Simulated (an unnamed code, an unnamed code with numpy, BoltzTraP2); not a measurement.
# SrCl2: Seebeck coefficient, 900 K against p-type doping, fitted and tested on a withheld row

System: SrCl2, 1 Sr and 2 Cl in the cell, space group Fm-3m. Cell as run: a = 4.809, b = 4.809, c = 4.809 Å, angles 60.0, 60.0, 60.0°, 3 atoms. From the study “SrCl2: band edges, effective masses and transport”.

Method: DFT LDA, scalar-relativistic, plane waves, PAW (unnamed code). Settings shared by all rows: cutoff 420 eV. The order of the valleys is fragile: by their volume potentials in LDA the Γ valley drops below the X valley at a volume change of about +1.5 %, while the starting entry lies at +8.0 %, beyond that point. Semilocal functionals usually give gaps that are too small, and light masses that are too light along with them. Spin–orbit coupling is left out, which can shift and split bands of the heavier elements.

Boltzmann transport in rigid bands with a constant relaxation time, without phonon drag. Mean of the diagonal.

The table, with one value held back:

| p-type doping (cm⁻³) | Seebeck coefficient, 900 K (μV/K) |
| --- | --- |
| 1.000e17 | 1009.3 |
| 1.000e18 | 810.9 |
| 3.000e18 | ? |
| 1.000e19 | 612.6 |
| 3.000e19 | 518.1 |
| 1.000e20 | 415.0 |
| 3.000e20 | 322.3 |
| 1.000e21 | 225.6 |

Q: What Seebeck coefficient, 900 K should the row at p-type doping = 3.000e18 cm⁻³ hold? Fit a suitable law to the other rows.

**Law.** For a non-degenerate semiconductor the Seebeck coefficient moves by (k/e) ln 10 = 198 μV/K for each decade of carriers, a straight line in log10 n. Only rows with |S| over 200 μV/K (a picked bound, near the onset of degeneracy) and past any maximum of |S| are used. In symbols, S = c0 + c1 log10 n, with Seebeck coefficient, 900 K in μV/K.

**Fit.** Least squares on 7 rows: the means are 19.2791 for log10 n and 559.114 for the value; the sums about the means are Sxx = 11.8636 and Sxy = -2332.64. So c1 = Sxy/Sxx = -196.621 and c0 = 559.114 − c1 × 19.2791 = 4349.8.

| p-type doping (cm⁻³) | log10 n | computed | fit | computed − fit |
| --- | --- | --- | --- | --- |
| 1.000e17 | 17 | 1009.3 | 1007.24 | 2.06 |
| 1.000e18 | 18 | 810.9 | 810.62 | 0.28 |
| 1.000e19 | 19 | 612.6 | 614.00 | -1.40 |
| 3.000e19 | 19.477 | 518.1 | 520.21 | -2.11 |
| 1.000e20 | 20 | 415.0 | 417.38 | -2.38 |
| 3.000e20 | 20.477 | 322.3 | 323.59 | -1.29 |
| 1.000e21 | 21 | 225.6 | 220.76 | 4.84 |

The slope is -197 μV/K a decade, 99 % of the non-degenerate 198.

**Prediction.** At p-type doping = 3.000e18 cm⁻³, log10 n = 18.477, so the law predicts 716.83 μV/K. The computed value is 716.2 μV/K, 0.63 below the prediction (0.1 % of it). The row lies between fitted rows, so this is an interpolation. The miss is smaller than the rms residual of the fit, 2.43.

Wall times in the study that this comes from, which may hold more runs than are used here (unnamed code, LDA, SrCl2, 3 atoms, cutoff 420 eV), all on 2 threads of Arm Neoverse N1, shared host:

| run | k-mesh | dense mesh | runs | wall time |
| --- | --- | --- | --- | --- |
| SCF | 4×4×4 | – | 1 | 0.92 s |
| cell relaxation | 6×6×6 | – | 3 | 4.1 to 4.8 s each |
| SCF, dense-mesh levels and bands, from a saved state | 6×6×6 | 14×14×14 | 1 | 8 s |
| SCF and states at listed k-points, from a saved state | 6×6×6 | – | 1 | 9.9 s |

[Hosts, paths, dates, database ids (printed as entryN), source tags and the programs' standing remarks are cut or masked in the printed files.]
